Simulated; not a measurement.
All by the program, PBE, independent particles, without spin-orbit coupling, without spin polarisation; meshes and broadenings differ.

Problem. Order these by electronic dielectric constant ε∞ (mean of the axes), highest first.
A. ZnS (F-43m), 19.7 Å³ an atom
B. ZnGeP2 (I-42d), 20.0 Å³ an atom
C. Mg2Ge (Fm-3m), 21.6 Å³ an atom
D. ZnSe (F-43m), 22.8 Å³ an atom

Solution. C (17.61), B (12.24), D (7.66), A (6.30).

For reference: ZnGeP2, least direct gap 1.49 eV, ε∞ = 12.12 along the first axis, strongest peak along the first axis at 4.42 eV; Mg2Ge, least direct gap 1.06 eV, ε∞ = 17.61 along the first axis, strongest peak along the first axis at 2.70 eV; ZnSe, least direct gap 1.29 eV, ε∞ = 7.66 along the first axis, strongest peak along the first axis at 5.39 eV; ZnS, least direct gap 2.11 eV, ε∞ = 6.30 along the first axis, strongest peak along the first axis at 5.94 eV.

Measured cost of this study's runs, whether or not they are used above (PBE, cutoff 420 eV), on shared hosts:

| run | formula | atoms | k-mesh | dense mesh | hardware | wall time |
| --- | --- | --- | --- | --- | --- | --- |
| SCF and bands | ZnGeP2 | 8 | 6×6×6 | – | 4 threads of Arm Neoverse V1 | 15 s |
| SCF and optical response | ZnGeP2 | 8 | 6×6×6 | 6×6×6 | 4 threads of Arm Neoverse V1 | 1.9 min |
| SCF and bands | Mg2Ge | 3 | 6×6×6 | – | 2 threads of Intel Xeon 6975P-C (Granite Rapids) | 1.2 s |
| SCF and optical response | Mg2Ge | 3 | 8×8×8 | 11×11×11 | 2 threads of Intel Xeon 6975P-C (Granite Rapids) | 20 s |
| SCF and bands | ZnSe | 2 | 7×7×7 | – | 4 threads of Intel Xeon Platinum 8488C (Sapphire Rapids) | 3 s |
| SCF and optical response | ZnSe | 2 | 7×7×7 | 12×12×12 | 4 threads of Intel Xeon Platinum 8488C (Sapphire Rapids) | 9 s |
| SCF and bands | ZnS | 2 | 8×8×8 | – | 4 threads of Intel Xeon at 2.50GHz (Skylake/Cascade Lake) | 2.2 s |
| SCF and optical response | ZnS | 2 | 8×8×8 | 8×8×8 | 4 threads of Intel Xeon at 2.50GHz (Skylake/Cascade Lake) | 7 s |
